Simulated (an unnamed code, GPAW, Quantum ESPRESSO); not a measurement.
# The valence band of ZrO2 as photoemission sees it, part 7 of 8

What would valence photoemission of ZrO2 look like, and what sets its shape?

What experiments report for this system:
- Band energy, valence band maximum below the Fermi level, linear extrapolation of XPS valence band edge: 1.53 eV (XPS valence band; pure t-ZrO2 powder with surface defects; linear extrapolation of XPS edge; defective, non-stoichiometric surface; Fermi level position depends on defects and charge compensation). “Insights Into the Sunlight-Driven Water Oxidation by Ce and Er-Doped ZrO2”, 2018, pmc:6113700.

unnamed code, Quantum ESPRESSO 7.5 and GPAW 26.7.0; DFT, PBE, plane-wave PAW, default files, scalar-relativistic (the session's first sound run).

So far, gap on the path (eV): step 2 (self-consistent run, DOS and bands, PBE) 4.01; step 3 (with spin–orbit coupling, PBE spin-orbit) 4.01; step 4 (with PBEsol) 3.95; step 9 (Quantum ESPRESSO: bands) 4.02.

**10. The same cell in GPAW**

This step: DFT, PBE, PAW datasets of GPAW, plane waves, scalar-relativistic (GPAW 26.7.0).

GPAW, with its own PAW datasets and plane waves, is a further check on the main run's cell.

File run.py:

```python
import json
import numpy as np
from ase import Atoms
from ase.parallel import paropen
from gpaw import GPAW, PW, FermiDirac, Mixer, MixerDif, setup_paths

atoms = Atoms(['Zr', 'Zr', 'O', 'O', 'O', 'O'],
              cell=[[3.5961, 0.0, 0.0], [0.0, 3.5961, 0.0], [0.0, 0.0, 5.177]],
              scaled_positions=[[0.5, 0.5, 0.5], [0.0, 0.0, 0.0], [0.5, 0.0, 0.797], [0.5, 0.0, 0.297], [0.0, 0.5, 0.703], [0.0, 0.5, 0.203]],
              pbc=(True, True, True))
params = dict(mode=PW(500),
              xc='PBE',
              kpts={'size': (8, 8, 6), 'gamma': True},
              occupations=FermiDirac(0.02),
              nbands=-16,
              maxiter=200,
              txt='gs.txt')
atoms.calc = calc = GPAW(**params)
atoms.get_potential_energy()
ef = calc.get_fermi_level()
nk, ns = len(calc.get_ibz_k_points()), calc.get_number_of_spins()
out = dict(free=atoms.get_potential_energy(force_consistent=True), ef=ef, nel=calc.get_number_of_electrons(), cell=atoms.cell[:], frac=atoms.get_scaled_positions(wrap=False),
           eig=[[calc.get_eigenvalues(k, s) for k in range(nk)] for s in range(ns)], forces=atoms.get_forces(apply_constraint=False))
dense = calc.fixed_density(kpts={'size': (10, 10, 8), 'gamma': True}, txt='dos.txt')
out['eig_dense'] = [[dense.get_eigenvalues(k, s) for k in range(len(dense.get_ibz_k_points()))] for s in range(ns)]
dos = dense.dos(shift_fermi_level=False)
e = ef + np.arange(-36, 12, 0.05)
out['e'], out['dos'] = e - ef, dos.raw_dos(e, width=0.1)
kpts = [[0.0, 0.0, 0.0], [0.0, 0.05, 0.0], [0.0, 0.1, 0.0], [0.0, 0.15, 0.0], ..., [0.5, 0.5, 0.5]]  # list cut here
bands = calc.fixed_density(kpts=kpts, symmetry='off', txt='bands.txt', convergence={'bands': -4})
out['band_e'] = [[bands.get_eigenvalues(k, s) for k in range(len(kpts))] for s in range(ns)]
with paropen('out.json', 'w') as f:
    json.dump(out, f, default=lambda a: a.tolist())
```

The run is started by

```console
$ OMP_NUM_THREADS=1 mpirun -n 4 gpaw python run.py > run.log
```

Numbers of over 12 decimals in the logs are rounded to 6 here.

Output:

```text
__  _  _
 | _ |_)|_||  |
 |__||  | ||/\| - 26.7.0

units:  Angstrom and eV
cores:  4
OpenMP: True

Versions:

Paths:

Git-hashes:

OMP_NUM_THREADS: 1

Environment variables:
  GPAW_CPUPY:          False
  GPAW_DEBUG:          False
  GPAW_MPI_BACKEND:    cgpaw
  GPAW_MPI_OPTIONS:    None
  GPAW_NO_C_EXTENSION: False
  GPAW_NO_GPU_MPI:     False
  GPAW_TRACE:          False
  GPAW_USE_GPUS:       False

Input parameters:
  mode=PW(ecut=500.0),
  kpts=MonkhorstPack(size=(8, 8, 6), gamma=True),
  maxiter=200,
  nbands=-16,
  occupations=Occupations(name='fermi-dirac', width=0.02, fixmagmom=False),
  xc=XC(name='PBE')

Diagonalizing LCAO Hamiltonian
Converting LCAO to pw mode
   .--------.
  /|        |
 * |        |
 |O| O      |
 | |   Zr   |
 | |        |
 |O.-O------.
 |/        /
 Zr-------*

Atoms  # Å, Bohr magnetons
|   | symbol |        x |        y |        z |    initial magnetic moments |
|---|--------|----------|----------|----------|-----------------------------|
| 0 |     Zr | 1.798050 | 1.798050 | 2.588500 | ( 0.0000,  0.0000,  0.0000) |
| 1 |     Zr | 0.000000 | 0.000000 | 0.000000 | ( 0.0000,  0.0000,  0.0000) |
| 2 |      O | 1.798050 | 0.000000 | 4.126069 | ( 0.0000,  0.0000,  0.0000) |
| 3 |      O | 1.798050 | 0.000000 | 1.537569 | ( 0.0000,  0.0000,  0.0000) |
| 4 |      O | 0.000000 | 1.798050 | 3.639431 | ( 0.0000,  0.0000,  0.0000) |
| 5 |      O | 0.000000 | 1.798050 | 1.050931 | ( 0.0000,  0.0000,  0.0000) |

Unit cell  # Å
| periodic |        x |        y |        z |  lengths |    angles |
|----------|----------|----------|----------|----------|-----------|
|      yes | 3.596100 | 0.000000 | 0.000000 | 3.596100 | 90.000000 |
|      yes | 0.000000 | 3.596100 | 0.000000 | 3.596100 | 90.000000 |
|      yes | 0.000000 | 0.000000 | 5.177000 | 5.177000 | 90.000000 |

Number of symmetries: 8
Symmetry operations  # r_c * U_cc + t_c -> r_c
|   | kind |            matrix            |
|---|------|------------------------------|
| 0 |  E   |  1, 0, 0,  0, 1, 0,  0, 0, 1 |
| 1 |  σ   |  1, 0, 0,  0,-1, 0,  0, 0, 1 |
| 2 |  C2  |  0, 1, 0,  1, 0, 0,  0, 0,-1 |
| 3 |  S4  |  0, 1, 0, -1, 0, 0,  0, 0,-1 |
| 4 |  S4  |  0,-1, 0,  1, 0, 0,  0, 0,-1 |
| 5 |  C2  |  0,-1, 0, -1, 0, 0,  0, 0,-1 |
| 6 |  σ   | -1, 0, 0,  0, 1, 0,  0, 0, 1 |
| 7 |  C2  | -1, 0, 0,  0,-1, 0,  0, 0, 1 |

BZ-sampling:
  Number of BZ points: 384
  Number of IBZ points: 60

  Monkhorst-Pack size: [8, 8, 6]
  Monkhorst-Pack shift: [0.0625, 0.0625, 0.083333]

K-points  # in reciprocal-cell coordinates
|     |                                coordinates |     weight |
|-----|--------------------------------------------|------------|
|   0 | (  0.00000000,   0.00000000,   0.00000000) | 0.00260417 |
|   1 | (  0.00000000,   0.00000000,   0.16666667) | 0.00520833 |
|   2 | (  0.00000000,   0.00000000,   0.33333333) | 0.00520833 |
|   3 | (  0.00000000,   0.00000000,   0.50000000) | 0.00260417 |
|   4 | (  0.12500000,   0.00000000,   0.00000000) | 0.01041667 |
|   5 | (  0.12500000,   0.00000000,   0.16666667) | 0.02083333 |
|   6 | (  0.12500000,   0.00000000,   0.33333333) | 0.02083333 |
|   7 | (  0.12500000,   0.00000000,   0.50000000) | 0.01041667 |
|   8 | (  0.12500000,   0.12500000,   0.00000000) | 0.01041667 |
|   9 | (  0.12500000,   0.12500000,   0.16666667) | 0.02083333 |
| ... |                                            |            |
|  59 | (  0.50000000,   0.50000000,   0.50000000) | 0.00260417 |

Plane wave coefficients: 1731
Cutoff: 500.0 eV

Spin-components: 1 (collinear spins)
Bands:           40
Projectors:      32
Spin-degeneracy: 2
Datatype:        complex128

  Storage: CPU
  Wave functions: 65_856_000 bytes (16_464_000 per core)
  Projectors: 42_806_400 bytes (10_701_600 per core)

Parallelization:
  kpt:    4
  domain: 1
  band:   1

Density:
  Valence electrons: 48.0
  Components: 1
  Grid points: [20 20 27]
  Charge: 0.0  # |e|

Potential:
  Grid points: [20 20 27]

species:
  Zr:
    name:    Zirconium
    Z:       40.0
    valence: 12
    core:    28
    charge:  0.0  # [|e|]
    file:    Zr.PBE.gz
    compensation charges:
      type: gauss
      rc: 0.40  # [Å]
      lmax: 2
    cutoffs:
      filter: 2.39  # [Å]
      core: 1.59  # [Å]
    projectors
    | kind |    occ | energy [eV] | rcut [Å] |
    |------|--------|-------------|----------|
    |   4s |  2.000 |     -54.478 |    1.323 |
    |   5s |  2.000 |      -4.438 |    1.323 |
    |   4p |  6.000 |     -32.467 |    1.334 |
    |   5p |  0.000 |      -1.470 |    1.334 |
    |   4d |  2.000 |      -3.600 |    1.244 |
    |    d |        |      23.611 |    1.244 |

    Using partial waves for Zr as LCAO basis

  O:
    name:    Oxygen
    Z:       8.0
    valence: 6
    core:    2
    charge:  0.0  # [|e|]
    file:    O.PBE.gz
    compensation charges:
      type: gauss
      rc: 0.21  # [Å]
      lmax: 2
    cutoffs:
      filter: 1.17  # [Å]
      core: 0.83  # [Å]
    projectors
    | kind |    occ | energy [eV] | rcut [Å] |
    |------|--------|-------------|----------|
    |   2s |  2.000 |     -23.961 |    0.688 |
    |   2p |  4.000 |      -9.029 |    0.598 |
    |    s |        |       3.251 |    0.688 |
    |    p |        |      18.182 |    0.598 |
    |    d |        |       0.000 |    0.619 |

    Using partial waves for O as LCAO basis

Reference energy: -203950.551675  # eV

eigensolver:
  PPCG
  Converge bands: occupied
  niter=2

density mixing:
  MSR1-Mixer
  Pratt-step length: 0.05
  Maximum mixing coefficient: 0.75
  Old densities: 10
  SVD Regularization: 0.005
  Good broyden scale: 1.0
  Trust region scale: 1.0
  Backstep threshold: 4.0
  History deletion threshold: 6.0
  Fourier metric: weight=20.0, sigma=0.015

occupation numbers:
  Fermi-Dirac:
    width: 0.0200  # eV

poisson solver:
  ecut: 4000.0  # eV

xc functional:
  name: PBE with 2 nearest neighbor stencil

convergence criteria:
- Maximum [total energy] change in last 3 cyles: 0.0005 eV / valence electron
- Maximum integral of absolute [dens]ity change: 0.0001 electrons / valence electron
- Maximum integral of absolute [eigenst]ate change: 4e-08 eV^2 / valence electron
maximum number of iterations: 200

SCF iterations
|iter     |      energy | eigst |  dens |
|---------|-------------|-------|-------|
|iter:   1|  -61.944925 | +0.17 |       |
|iter:   2|  -59.817065 | -1.39 | -0.81 |
|iter:   3|  -54.466627 | -0.41 | -0.87 |
|iter:   4|  -54.453650 | -2.25 | -1.47 |
|iter:   5|  -54.468883c| -2.60 | -1.70 |
|iter:   6|  -54.467360c| -3.90 | -2.66 |
|iter:   7|  -54.467436c| -5.37 | -3.24 |
|iter:   8|  -54.467454c| -5.95 | -3.63 |
|iter:   9|  -54.467452c| -6.59 | -4.08c|
|iter:  10|  -54.467452c| -8.22c| -4.72c|

Converged in 10 steps
Energy contributions relative to reference atoms: (reference = -203950.551675)

Energy contributions:
  Kinetic:          41.849449
  Coulomb:         -47.855602
  Zero:              0.412937
  External:          0.000000
  Xc:              -48.874236
  Entropy:          -0.000000
  Spinorbit:         0.000000
  ----------------------------
  Free energy:     -54.467452
  Extrapolated:    -54.467452

dipole moment: (-33.357847, -33.357847, -18.920484)  # |e|*Ang

Fermi level: 8.444
Eigenvalues  # (at kpt = [0.000, 0.000, 0.000])
| band index |      eig [eV] | occ [0-2] |
|------------|---------------|-----------|
|          0 |       -40.065 |     2.000 |
|        ... |               |           |
|         16 |         4.917 |     2.000 |
|         17 |         4.917 |     2.000 |
|         18 |         6.106 |     2.000 |
|         19 |         6.106 |     2.000 |
|         20 |         6.851 |     2.000 |
|         21 |         7.253 |     2.000 |
|         22 |         7.253 |     2.000 |
|         23 |         7.266 |     2.000 |
|         24 |        11.393 |     0.000 |
|         25 |        11.919 |     0.000 |
|         26 |        12.504 |     0.000 |
|         27 |        12.651 |     0.000 |
|         28 |        13.980 |     0.000 |
|         29 |        14.328 |     0.000 |
|         30 |        15.373 |     0.000 |
|         31 |        15.373 |     0.000 |
|        ... |               |           |
|         39 |        24.836 |     0.000 |

Gap: 4.016 eV
Transition (v -> c):
  (s=0, k=20, n=23, [0.25, 0.25, 0.00]) -> (s=0, k=0, n=24, [0.00, 0.00, 0.00])
Direct/indirect transitions are different
Direct gap: 4.127 eV
Transition at: (s=0, k=0, n=23, [0.00, 0.00, 0.00])

Forces  # eV/Ang
|       x |       y |        z |
|---------|---------|----------|
| 0.00000 | 0.00000 |  0.00000 |  # Zr   0
| 0.00000 | 0.00000 |  0.00000 |  # Zr   1
| 0.00000 | 0.00000 |  0.08484 |  # O    2
| 0.00000 | 0.00000 |  0.08098 |  # O    3
| 0.00000 | 0.00000 | -0.08098 |  # O    4
| 0.00000 | 0.00000 | -0.08484 |  # O    5

  Forces:  0.123  #

Max RSS: 330.387  # MiB
```

This step gave:

| Quantity | Value |
| --- | --- |
| free energy | -54.4675 eV |
| Fermi energy | 8.444 eV |
| gap on the path | 4.012 eV |
| least direct gap on the path | 4.127 eV |
| valence top on path | 0 eV |
| gap from the DOS mesh | 4.012 eV |

The electronic bands at the labelled points (eV, zero at the valence-band maximum; v1 is the highest filled band, c1 the lowest empty one):

```tsv
point	v4	v3	v2	v1	c1	c2	c3	c4
Γ	-0.53	-0.13	-0.13	-0.12	4.01	4.54	5.12	5.27
halfway	-1.04	-0.70	-0.22	-0.03	4.71	4.81	4.82	5.33
X	-1.43	-1.43	-0.11	-0.11	4.43	4.43	5.38	5.38
halfway	-0.70	-0.70	-0.31	-0.31	4.89	4.89	5.19	5.19
M	-0.84	-0.84	-0.28	-0.28	5.13	5.13	5.33	5.33
halfway	-0.96	-0.23	-0.19	0.00	4.81	5.08	5.14	5.19
Γ	-0.53	-0.13	-0.13	-0.12	4.01	4.54	5.12	5.27
halfway	-0.82	-0.82	-0.07	-0.07	4.17	4.76	5.05	5.19
Z	-0.49	-0.49	-0.03	-0.03	4.58	4.58	5.16	5.16
halfway	-1.23	-0.85	-0.75	-0.42	4.55	4.81	5.01	5.20
R	-1.28	-1.28	-0.90	-0.90	4.55	4.55	4.82	4.82
halfway	-0.97	-0.97	-0.74	-0.74	4.92	4.92	5.17	5.17
A	-1.37	-1.37	-0.03	-0.03	5.17	5.17	5.58	5.58
halfway	-1.32	-1.32	-0.43	-0.43	4.73	4.73	5.34	5.34
Z	-0.49	-0.49	-0.03	-0.03	4.58	4.58	5.16	5.16
jump to X	-1.43	-1.43	-0.11	-0.11	4.43	4.43	5.38	5.38
halfway	-1.63	-1.63	-0.47	-0.47	4.50	4.50	5.10	5.10
R	-1.28	-1.28	-0.90	-0.90	4.55	4.55	4.82	4.82
jump to M	-0.84	-0.84	-0.28	-0.28	5.13	5.13	5.33	5.33
halfway	-1.16	-1.16	-0.11	-0.11	5.15	5.15	5.46	5.46
A	-1.37	-1.37	-0.03	-0.03	5.17	5.17	5.58	5.58
```

The DOS has structure finer than the step of the table below, so its rows give means over 0.5 eV, whole bins alone (the curve runs from -18.8 to 7.91 eV). Peaks (eV: height): -15.79: 12.2, -4.09: 7.94, -3.39: 6.73, -0.89: 7.86, -0.29: 6.83, 5.21: 11.5, 6.51: 5.81.

Table of DOS by E, zero at the valence-band maximum; means over each step:

```tsv
E (eV)	DOS (states/eV/cell)
-18.0	0.00102
-17.5	0.230
-17.0	0.942
-16.5	3.68
-16.0	7.72
-15.5	3.42
-15.0	7.8e-4
-14.5	0
-14.0	0
-13.5	0
-13.0	0
-12.5	0
-12.0	0
-11.5	0
-11.0	0
-10.5	0
-10.0	0
-9.5	0
-9.0	0
-8.5	0
-8.0	0
-7.5	0
-7.0	0
-6.5	0
-6.0	0
-5.5	0.0129
-5.0	0.682
-4.5	2.83
-4.0	6.59
-3.5	5.26
-3.0	4.58
-2.5	3.70
-2.0	3.68
-1.5	5.32
-1.0	6.40
-0.5	6.35
0.0	2.60
0.5	2.4e-4
1.0	0
1.5	0
2.0	0
2.5	0
3.0	0
3.5	0
4.0	0.0916
4.5	3.49
5.0	9.64
5.5	2.77
6.0	0.0329
6.5	3.47
7.0	3.92
7.5	3.28
```

[end of part 7 of 8]

[Logs are printed without paths, hosts, clocks, repeated set-up lines and the standing remarks that a program may print on its own settings, such as how far it seeks lower states.]

[Hosts, paths, dates, database ids (printed as entryN), source tags and the programs' standing remarks are cut or masked in the printed files.]

[Maps of the electrostatic potential energy from the unnamed code leave out the sawtooth potential of an applied field or a dipole correction, so their vacuum need not be flat; work functions include it.]

[Peak lists hold at most the 14 tallest peaks of each spectrum; further lines can be left out.]
